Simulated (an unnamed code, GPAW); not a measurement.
## Polarisability and absorbance of two-dimensional HfBr (model structure)

A sheet has no bulk dielectric constant, so the results for HfBr (model structure) are given per area. The cell was made here by substitution or stacking, whether or not such a phase is known. The cell is first relaxed with the unnamed code.

Method: DFT, RPBE, plane-wave PAW (GPAW data sets), scalar-relativistic, RPA, optical limit, in GPAW 26.7.0.

## 1. The structure

The cell holds 4 atoms: 2 Hf and 2 Br. Its edges and angles: a = 3.454 Å, b = 3.454 Å, c = 36.483 Å, α = 90.0°, β = 90.0°, γ = 120.0°. All Zr replaced by Hf in a single layer of ZrBr. Vacuum lies along c. The height across the vacuum is the one that the program set for its solve, not the one typed.

## 2. Relaxation

The structure was built or cut out here, so it is relaxed before any spectrum is computed.

This step: DFT, RPBE, plane-wave PAW, default files, scalar-relativistic, relaxation (unnamed code).

Input file input.yaml:

```yaml
crystal:
  lattice:
    - [3.4543871521, 2.9e-09, 0.0]
    - [-1.7271935785, 2.9915870268, 0.0]
    - [0.0, 0.0, 22.34130055]
  atoms:
    - { symbol: Hf, position: [0.0, 0.0, 0.55520949] }
    - { symbol: Hf, position: [0.3333333333, 0.6666666667, 0.44479051] }
    - { symbol: Br, position: [0.0, 0.0, 0.35808121] }
    - { symbol: Br, position: [0.3333333333, 0.6666666667, 0.64191879] }
  periodic: [true, true, false]
kpoints:
  mp_grid: { grid: [8, 8, 1] }
scf:
  occupations: { method: fermi_dirac, width: 0.05 }
hamiltonian:
  xc: rpbe
output:
  forces: true
  stress: true
relax:
  f_tol: 0.02
  max_steps: 50
  cell: {}
```

Command:

```console
$ dft run input.yaml --threads 1 --pin off --max-ram 4096MiB --backend cpu --events-out ev --progress --plain --runs-dir out
```

Numbers of over 12 decimals in the logs are rounded to 6 here.

The program printed:

```text
Warning: crystal.periodic: the lattice vector that does not repeat stood 0.000° off the slab's normal, 22.341 Å along it as the deck builds it. The run solves the slab on a vector along the normal, 36.483 Å long, with every atom where it was (on the deck's vector they left 16.00 Å outside them, and the widest stretch free of ions among them is 2.47 Å). A fractional position that the run reports is one of the run's ce [...]
crystal.periodic: the lattice vector that does not repeat stood 0.000° off the slab's normal, 22.341 Å along it as the deck builds it. The run solves the slab on a vector along the normal, 36.483 Å long, with every atom where it was (on the deck's vector they left 16.00 Å outside them, and the widest stretch free of ions among them is 2.47 Å). A fractional position that the run reports is one of the run's cell, which [...]
Engine: dft, aarch64-unknown-linux-gnu
Pseudopotentials: kind: paw
Pseudopotential: Hf, paw, valence charge 26, recommended cutoff 420 eV (normal), Hf.paw
Pseudopotential: Br, paw, valence charge 7, recommended cutoff 420 eV (normal), Br.paw
Functional definition: RPBE
  parameter kappa = 0.804
  parameter beta = 0.066725
  exchange = rpbe_x(kappa = kappa, mu = beta*pi^2/3)
  correlation = pbe_c(beta = beta)
Crystal: 4 atoms, lattice volume = 377.015 Å³
Basis set: ecut = 420 eV, 7285 PW (Γ), exchange–correlation on 48×48×500 points (8 copies of the dense FFT grid, shifted against one another)
Bands: 40, of which v1, the nominal top of the filled ones, is band 33 counted from 1 (32 counted from 0)
Symmetry: 12 space group operations
Space group: P-3m1 (ITA 164), of the structure as read, at distance tolerance 7.2e-5 Å
k-points: 10 of 64
Non-local potential: Hf, projectors of the file, l = 0: 3, l = 1: 2, l = 2: 2, l = 3: 3
Non-local potential: Br, projectors of the file, l = 0: 2, l = 1: 2, l = 2: 2
PAW form: soft (Blöchl's): semilocal exchange-correlation on the pseudo side does not see the compensation charge
PAW frozen core: Hf, regenerated for the run's functional, and the local potential with it (the file was generated under x = pbe(κ = 0.804, μ = 0.219515), c = pbe(β = 0.066725))
PAW frozen core: Br, regenerated for the run's functional, and the local potential with it (the file was generated under x = pbe(κ = 0.804, μ = 0.219515), c = pbe(β = 0.066725))
PAW one-centre angular grid: Hf, 590 points (default); XC on 64 Gauss nodes
PAW one-centre angular grid: Br, 110 points (default); XC on 64 Gauss nodes
Initial density: superposition of atomic densities (neutral atoms: chi_scale 0, normalization atom), corrected by the library's trained network
Initial wavefunctions: pseudopotential atomic-orbital guess
Functional: x = rpbe, c = pbe(β = 0.066725)
SCF iter   1: F=—  HF=-37049.771770 eV  |F-HF|=—  |Δ(HF+E_count)|=         —  Δρ=2.28e-3  dr2=5.71e-2  ethr=1.77e-3  ⟨swp⟩=12.1  Hψ=2331  notcnv=0  defer=4
preconditioner: auto → LDOS  [metal: Δε(μ)=0.043 eV  Ē_g=12.257 eV  σ=0.050 eV  W_gap=0.21  n_scr=22 (ndim 8)  ℏωp=13.5 eV  f_vac=0.732  D(μ)=3.43/eV (n_scr^D=14)  β→1.0]
SCF iter   2: F=—  HF=-37049.786802 eV  |F-HF|=—  |Δ(HF+E_count)|=   1.50e-2  Δρ=1.88e-3  dr2=7.16e-2  ethr=8.64e-5  ⟨swp⟩=4.1  Hψ=1027  notcnv=0  defer=9
SCF iter   3: F=—  HF=-37049.773501 eV  |F-HF|=—  |Δ(HF+E_count)|=   1.33e-2  Δρ=4.83e-4  dr2=1.73e-3  ethr=8.64e-5  ⟨swp⟩=3.1  Hψ=748  notcnv=0  defer=9
SCF iter   4: F=—  HF=-37049.773244 eV  |F-HF|=—  |Δ(HF+E_count)|=   2.58e-4  Δρ=1.97e-4  dr2=1.34e-4  ethr=2.62e-6  ⟨swp⟩=3.3  Hψ=859  notcnv=0  defer=9
SCF iter   5: F=—  HF=-37049.773277 eV  |F-HF|=—  |Δ(HF+E_count)|=   3.28e-5  Δρ=7.85e-5  dr2=2.92e-5  ethr=2.03e-7  ⟨swp⟩=3.3  Hψ=908  notcnv=0  defer=9
SCF iter   6: F=—  HF=-37049.773118 eV  |F-HF|=—  |Δ(HF+E_count)|=   1.58e-4  Δρ=1.99e-5  dr2=1.20e-6  ethr=4.43e-8  ⟨swp⟩=2.9  Hψ=804  notcnv=0  defer=9
SCF iter   7: F=—  HF=-37049.773120 eV  |F-HF|=—  |Δ(HF+E_count)|=   1.94e-6  Δρ=6.48e-6  dr2=1.28e-7  ethr=1.82e-9  ⟨swp⟩=3.8  Hψ=988  notcnv=0  defer=9
SCF iter   8: F=-37049.773121 eV  HF=-37049.773121 eV  |F-HF|=1.30e-8  |Δ(HF+E_count)|=   1.67e-7  Δρ=2.70e-6  dr2=1.79e-8  ethr=1.52e-10  ⟨swp⟩=7.0  Hψ=2074  notcnv=0
SCF 1 converged in 8 iterations: F = -37049.773121 eV  dr2 = 1.79e-8
  greatest PAW one-centre occupation: 0.999 electrons in one spin orbital (limit 2), on the Hf atom at site 1 (counted from 0), in its partial waves of l = 0
relax step   1: F+E_penalty+E_count = -37049.77312057 eV  Δ(F+E_penalty+E_count) = +0.000e0 eV  max|allowed force component| = 6.386e-1 eV/Å  Δτ_max = 0.0000 Å  P = -0.217 N/m  Ω = 377.015 Å³  fix = [c, alpha, beta]  reactions: c -0.000 N/m  (8 SCF iters, dr2 threshold 1.00e-7 eV, accepted)
Crystal: 4 atoms, lattice volume = 372.765 Å³
Basis set: ecut = 420 eV, 7237 PW (Γ), exchange–correlation on 48×48×500 points (8 copies of the dense FFT grid, shifted against one another)
Initial density: handed on by an earlier stage of this run
Initial wavefunctions: those handed on with the density
iter 1 solved again at ethr=1.41e-4 eV; its pass at ethr=3.10e-3 eV (dr2=9.29e-2 eV) is discarded
SCF iter   1: F=—  HF=-37049.322798 eV  |F-HF|=—  |Δ(HF+E_count)|=         —  Δρ=5.94e-3  dr2=9.06e-2  ethr=1.41e-4  ⟨swp⟩=3.9  Hψ=2973  notcnv=0
preconditioner: auto → LDOS  [metal: Δε(μ)=0.108 eV  Ē_g=12.134 eV  σ=0.050 eV  W_gap=0.48  n_scr=22 (ndim 8)  ℏωp=13.6 eV  f_vac=0.739  D(μ)=1.52/eV (n_scr^D=8)  β→1.0]
SCF iter   2: F=—  HF=-37049.320760 eV  |F-HF|=—  |Δ(HF+E_count)|=   2.04e-3  Δρ=1.63e-3  dr2=2.66e-2  ethr=1.37e-4  ⟨swp⟩=3.3  Hψ=972  notcnv=0
SCF iter   3: F=—  HF=-37049.326617 eV  |F-HF|=—  |Δ(HF+E_count)|=   5.86e-3  Δρ=1.35e-3  dr2=4.53e-2  ethr=4.03e-5  ⟨swp⟩=3.7  Hψ=885  notcnv=0
SCF iter   4: F=—  HF=-37049.318345 eV  |F-HF|=—  |Δ(HF+E_count)|=   8.27e-3  Δρ=2.80e-4  dr2=3.25e-4  ethr=4.03e-5  ⟨swp⟩=3.0  Hψ=691  notcnv=0  defer=6
SCF iter   5: F=—  HF=-37049.318265 eV  |F-HF|=—  |Δ(HF+E_count)|=   7.97e-5  Δρ=8.73e-5  dr2=2.99e-5  ethr=4.92e-7  ⟨swp⟩=4.3  Hψ=1112  notcnv=0  defer=6
SCF iter   6: F=—  HF=-37049.318259 eV  |F-HF|=—  |Δ(HF+E_count)|=   6.56e-6  Δρ=3.42e-5  dr2=3.00e-6  ethr=4.53e-8  ⟨swp⟩=3.2  Hψ=992  notcnv=0  defer=6
SCF iter   7: F=—  HF=-37049.318259 eV  |F-HF|=—  |Δ(HF+E_count)|=   4.00e-7  Δρ=1.23e-5  dr2=4.74e-7  ethr=6.06e-10  ⟨swp⟩=7.9  Hψ=2335  notcnv=0
SCF iter   8: F=-37049.318260 eV  HF=-37049.318259 eV  |F-HF|=1.04e-7  |Δ(HF+E_count)|=   2.59e-7  Δρ=2.91e-6  dr2=4.12e-8  ethr=6.06e-10  ⟨swp⟩=5.4  Hψ=1600  notcnv=0
SCF 2 converged in 8 iterations: F = -37049.318260 eV  dr2 = 4.12e-8
relax step   2: F+E_penalty+E_count = -37049.31825955 eV  Δ(F+E_penalty+E_count) = +4.549e-1 eV  max|allowed force component| = 3.471e0 eV/Å  Δτ_max = 0.1928 Å  P = +3.244 N/m  Ω = 372.765 Å³  energy of the carried Pulay correction = +1.696e-4 eV  fix = [c, alpha, beta]  (8 SCF iters, dr2 threshold 4.00e-7 eV, rejected (line search))
Crystal: 4 atoms, lattice volume = 374.499 Å³
Basis set: ecut = 420 eV, 7261 PW (Γ), exchange–correlation on 48×48×500 points (8 copies of the dense FFT grid, shifted against one another)
iter 1 solved again at ethr=1.65e-4 eV; its pass at ethr=3.10e-3 eV (dr2=1.09e-1 eV) is discarded
SCF iter   1: F=—  HF=-37049.798912 eV  |F-HF|=—  |Δ(HF+E_count)|=         —  Δρ=5.75e-3  dr2=1.04e-1  ethr=1.65e-4  ⟨swp⟩=4.0  Hψ=2579  notcnv=0
preconditioner: auto → LDOS  [metal: Δε(μ)=0.099 eV  Ē_g=12.158 eV  σ=0.050 eV  W_gap=0.40  n_scr=22 (ndim 8)  ℏωp=13.6 eV  f_vac=0.729  D(μ)=3.54/eV (n_scr^D=14)  β→1.0]
SCF iter   2: F=—  HF=-37049.789575 eV  |F-HF|=—  |Δ(HF+E_count)|=   9.34e-3  Δρ=1.66e-3  dr2=6.93e-3  ethr=1.58e-4  ⟨swp⟩=4.1  Hψ=964  notcnv=0
SCF iter   3: F=—  HF=-37049.795711 eV  |F-HF|=—  |Δ(HF+E_count)|=   6.14e-3  Δρ=9.23e-4  dr2=3.23e-3  ethr=1.05e-5  ⟨swp⟩=3.5  Hψ=1070  notcnv=0  defer=4
SCF iter   4: F=—  HF=-37049.793085 eV  |F-HF|=—  |Δ(HF+E_count)|=   2.63e-3  Δρ=3.49e-4  dr2=3.44e-4  ethr=4.90e-6  ⟨swp⟩=3.0  Hψ=868  notcnv=0  defer=4
SCF iter   5: F=—  HF=-37049.793001 eV  |F-HF|=—  |Δ(HF+E_count)|=   8.46e-5  Δρ=1.10e-4  dr2=3.76e-5  ethr=5.21e-7  ⟨swp⟩=3.3  Hψ=956  notcnv=0  defer=4
SCF iter   6: F=—  HF=-37049.793065 eV  |F-HF|=—  |Δ(HF+E_count)|=   6.39e-5  Δρ=4.40e-5  dr2=8.17e-6  ethr=5.70e-8  ⟨swp⟩=3.0  Hψ=819  notcnv=0  defer=4
SCF iter   7: F=—  HF=-37049.793064 eV  |F-HF|=—  |Δ(HF+E_count)|=   7.82e-7  Δρ=1.30e-5  dr2=8.56e-7  ethr=1.24e-8  ⟨swp⟩=3.5  Hψ=930  notcnv=0  defer=4
SCF iter   8: F=—  HF=-37049.792861 eV  |F-HF|=—  |Δ(HF+E_count)|=   2.03e-4  Δρ=4.06e-6  dr2=8.27e-8  ethr=1.30e-9  ⟨swp⟩=3.5  Hψ=902  notcnv=0  defer=4
SCF iter   9: F=—  HF=-37049.792861 eV  |F-HF|=—  |Δ(HF+E_count)|=   1.65e-7  Δρ=1.42e-6  dr2=4.72e-9  ethr=1.25e-10  ⟨swp⟩=3.4  Hψ=873  notcnv=0  defer=4
SCF iter  10: F=—  HF=-37049.792861 eV  |F-HF|=—  |Δ(HF+E_count)|=   4.01e-8  Δρ=4.62e-7  dr2=6.47e-10  ethr=7.14e-12  ⟨swp⟩=3.0  Hψ=771  notcnv=0  defer=4
SCF iter  11: F=—  HF=-37049.792861 eV  |F-HF|=—  |Δ(HF+E_count)|=   9.20e-9  Δρ=1.23e-7  dr2=5.46e-11  ethr=1.00e-12  ⟨swp⟩=2.9  Hψ=775  notcnv=0  defer=4
SCF iter  12: F=-37049.792861 eV  HF=-37049.792861 eV  |F-HF|=2.18e-10  |Δ(HF+E_count)|=   2.01e-9  Δρ=3.09e-8  dr2=5.76e-12  ethr=1.00e-12  ⟨swp⟩=10.2  Hψ=2746  notcnv=0
SCF 3 converged in 12 iterations: F = -37049.792861 eV  dr2 = 5.76e-12
relax step   3: F+E_penalty+E_count = -37049.79286075 eV  Δ(F+E_penalty+E_count) = -1.974e-2 eV  max|allowed force component| = 9.161e-2 eV/Å  Δτ_max = 0.0350 Å  P = +0.024 N/m  Ω = 374.499 Å³  energy of the carried Pulay correction = +1.002e-4 eV  fix = [c, alpha, beta]  reactions: c +0.000 N/m  (12 SCF iters, accepted)
[...]
relax step   4: F+E_penalty+E_count = -37049.79640916 eV  Δ(F+E_penalty+E_count) = -3.548e-3 eV  max|allowed force component| = 1.830e-2 eV/Å  Δτ_max = 0.0218 Å  P = -0.038 N/m  Ω = 375.911 Å³  energy of the carried Pulay correction = +4.388e-5 eV  fix = [c, alpha, beta]  reactions: c -0.000 N/m  (6 SCF iters, dr2 threshold 4.00e-7 eV, accepted)
Initial wavefunctions: pseudopotential atomic-orbital guess (no wavefunctions were taken with the density)
iter 1 solved again at ethr=1.34e-7 eV; its pass at ethr=3.10e-3 eV (dr2=8.85e-5 eV) is discarded
SCF iter   1: F=—  HF=-37049.796534 eV  |F-HF|=—  |Δ(HF+E_count)|=         —  Δρ=5.70e-6  dr2=7.85e-8  ethr=1.34e-7  ⟨swp⟩=6.4  Hψ=4340  notcnv=0
preconditioner: auto → LDOS  [metal: Δε(μ)=0.134 eV  Ē_g=12.205 eV  σ=0.050 eV  W_gap=0.47  n_scr=22 (ndim 8)  ℏωp=13.5 eV  f_vac=0.731  D(μ)=3.36/eV (n_scr^D=14)  β→1.0]
SCF iter   2: F=—  HF=-37049.796354 eV  |F-HF|=—  |Δ(HF+E_count)|=   1.79e-4  Δρ=3.47e-6  dr2=5.45e-8  ethr=1.19e-10  ⟨swp⟩=5.4  Hψ=1518  notcnv=0
SCF iter   3: F=—  HF=-37049.796354 eV  |F-HF|=—  |Δ(HF+E_count)|=   3.12e-8  Δρ=1.09e-6  dr2=2.77e-9  ethr=8.26e-11  ⟨swp⟩=3.0  Hψ=819  notcnv=0
SCF iter   4: F=—  HF=-37049.796354 eV  |F-HF|=—  |Δ(HF+E_count)|=  7.20e-10  Δρ=3.66e-7  dr2=9.18e-10  ethr=4.20e-12  ⟨swp⟩=3.9  Hψ=1080  notcnv=0
SCF iter   5: F=—  HF=-37049.796354 eV  |F-HF|=—  |Δ(HF+E_count)|=   2.37e-9  Δρ=1.90e-7  dr2=3.01e-10  ethr=1.39e-12  ⟨swp⟩=2.8  Hψ=732  notcnv=0
SCF iter   6: F=—  HF=-37049.796354 eV  |F-HF|=—  |Δ(HF+E_count)|=   1.02e-9  Δρ=6.34e-8  dr2=2.10e-11  ethr=1.00e-12  ⟨swp⟩=3.2  Hψ=708  notcnv=0
SCF iter   7: F=-37049.796354 eV  HF=-37049.796354 eV  |F-HF|=8.00e-11  |Δ(HF+E_count)|=  1.82e-10  Δρ=1.29e-8  dr2=6.23e-13  ethr=1.00e-12  ⟨swp⟩=9.9  Hψ=2728  notcnv=0
SCF 5 converged in 7 iterations: F = -37049.796354 eV  dr2 = 6.23e-13
relax step   5: F+E_penalty+E_count = -37049.79635447 eV  Δ(F+E_penalty+E_count) = +5.469e-5 eV  max|allowed force component| = 1.824e-2 eV/Å  Δτ_max = 0.0000 Å  P = -0.038 N/m  Ω = 375.911 Å³  fix = [c, alpha, beta]  reactions: c -0.000 N/m  stress off target by 3.75e-2 N/m on what of the cell is left free  SCF on the basis re-selected at this cell (its energy is not comparable with the rows above)  (7 SCF iters)
basis re-selected at this cell: Δ(F+E_penalty+E_count) = +5.469e-5 eV, ΔP = +0.001 N/m vs the last step (what re-selecting the basis moved, of the pressure what is left beyond the Pulay correction that the steps carried, after the strain that the cell walked since its last selection, with what the two solves' SCF thresholds leave and, on support functions, any second-order correction that the steps lacked; it is no m [...]
SCF converged after 7 iterations
Free energy (F): -37049.796354 eV
Harris-Foulkes:  -37049.796354 eV  (|F-HF|=8.00e-11)
Internal energy: -37049.771150 eV  (E = F + TS)
E sigma→0 (E₀):  -37049.783752 eV
Entropy (-TS):   -0.025204 eV (-6.301 meV/atom)
Fermi energy:    -3.852754 eV
--- Per-component energies (eV) ---
  E_band       = -1365.273110
  E_kinetic    = 1108.912196
  E_local      = -278729.014251  (includes V_loc(G=0)·N_el)
  E_nonlocal   = -2353.158465
  E_hartree    = 138256.542290
  E_xc         = -1128.874890
  E_vxc        = -735.912985  (∫ρ·V_xc dr)
  E_paw        = -18381.500936  (= ΣΔE_a)
  E_vpaw       = 2830.815662  (= ΣTr[D̂ρ^β])
  E_aug_tail   = -0.000002  (compensation charges beyond the density's cutoff)
  E_ewald      = 124177.813848
  E_core_change = -0.490940  (= ΣΔE_core)
  E_smearing   = -0.025204  (= −TS)
  E_closure    = -0.000000  (closes the sum)
  Σ components = -37049.796354   (vs F -37049.796354, Δ=0.00e0)
--- Forces (eV/Å), atoms counted from 1 ---
  atom   1  Hf    -0.00000000     0.00000000    -0.01775365
  atom   2  Hf     0.00000000    -0.00000000     0.01775365
  atom   3  Br     0.00000000    -0.00000000     0.01824038
  atom   4  Br    -0.00000000     0.00000000    -0.01824038
  max |Σ_I F_I| component: 3.47e-18 eV/Å
--- 2D stress c σ (N/m, compression-positive) ---
       -0.037543      -0.000000      -0.000000
       -0.000000      -0.037543       0.000000
       -0.000000       0.000000      -0.000000
  P = ½ c Tr σ = -0.0375 N/m
--- Relaxed structure (4 steps of the walk, 3 accepted, 1 SCFs on fresh bases) ---
  F+E_penalty+E_count = -37049.79635447 eV   max|allowed force component| = 1.824e-2 eV/Å   (the final SCF, on the basis selected at the relaxed cell)
  cell:  # Å, volume = 375.9108 Å³
    - [3.449326, 2.860311186914612e-9, 0]
    - [-1.724663, 2.987204, 0]
    - [0, 0, 36.482601]
  atoms:
    - { symbol: Hf, position: [-3.206025483126609e-17, -3.20602548312661e-17, 0.339179] }
    - { symbol: Hf, position: [0.333333, 0.666667, 0.273204] }
    - { symbol: Br, position: [-3.22404200181726e-17, -3.2240420018172606e-17, 0.218922] }
    - { symbol: Br, position: [0.333333, 0.666667, 0.393461] }
```

Run time: 41 s. Hardware: 1 thread of Arm Neoverse V2, shared host; peak memory 0.56 GiB.

With the open boundary the program solves in a cell lengthened to 36.5 Å along the normal; volumes below are of that cell.

Step by step:

```tsv
step	energy less that of the first step (eV)	largest force component (eV/Å)	volume (Å³)
1	0.0000	0.6386	377.01
2	0.4549	3.4707	372.77
3	-0.0197	0.0916	374.50
4	-0.0233	0.0183	375.91
5*	-0.0232	0.0182	375.91
```

Relaxation steps marked * repeat the geometry before them on a plane-wave basis chosen anew for their cell, so energy and pressure can jump there. Relaxation step 2 was tried and not accepted.

Forces are held to the 12 operations that the run works with; a distortion that breaks them can't arise in this run.

```tsv
cell as run	before	after	change
a (Å)	3.454	3.449	-0.1 %
b (Å)	3.454	3.449	-0.1 %
```

The atoms that moved most (Å, along periodic axes as changes of fractional coordinates times the final cell, across vacuum about the mean position):

```tsv
atom	dx	dy	dz	length
Hf2	0.000	0.000	0.030	0.030
Hf1	0.000	0.000	-0.030	0.030
Br3	0.000	0.000	-0.013	0.013
Br4	0.000	0.000	0.013	0.013
```

Final coordinates:

```xyz
4
Lattice="3.4493 0.0000 0.0000 -1.7247 2.9872 0.0000 0.0000 0.0000 36.4826" Properties=species:S:1:pos:R:3
Hf    0.0000    0.0000   12.3741
Hf    0.0000    1.9915    9.9672
Br    0.0000    0.0000    7.9868
Br    0.0000    1.9915   14.3545
```

The relaxation ends with a largest force component of 0.018 eV/Å.

(Continued in part 2 of 2.)

[Machine, clock and banner lines and Python warnings are left out of the logs.]

[Logs are printed without paths, hosts, clocks, repeated set-up lines and the standing remarks that a program may print on its own settings, such as how far it seeks lower states.]

[Hosts, paths, dates, database ids (printed as entryN), source tags and the programs' standing remarks are cut or masked in the printed files.]
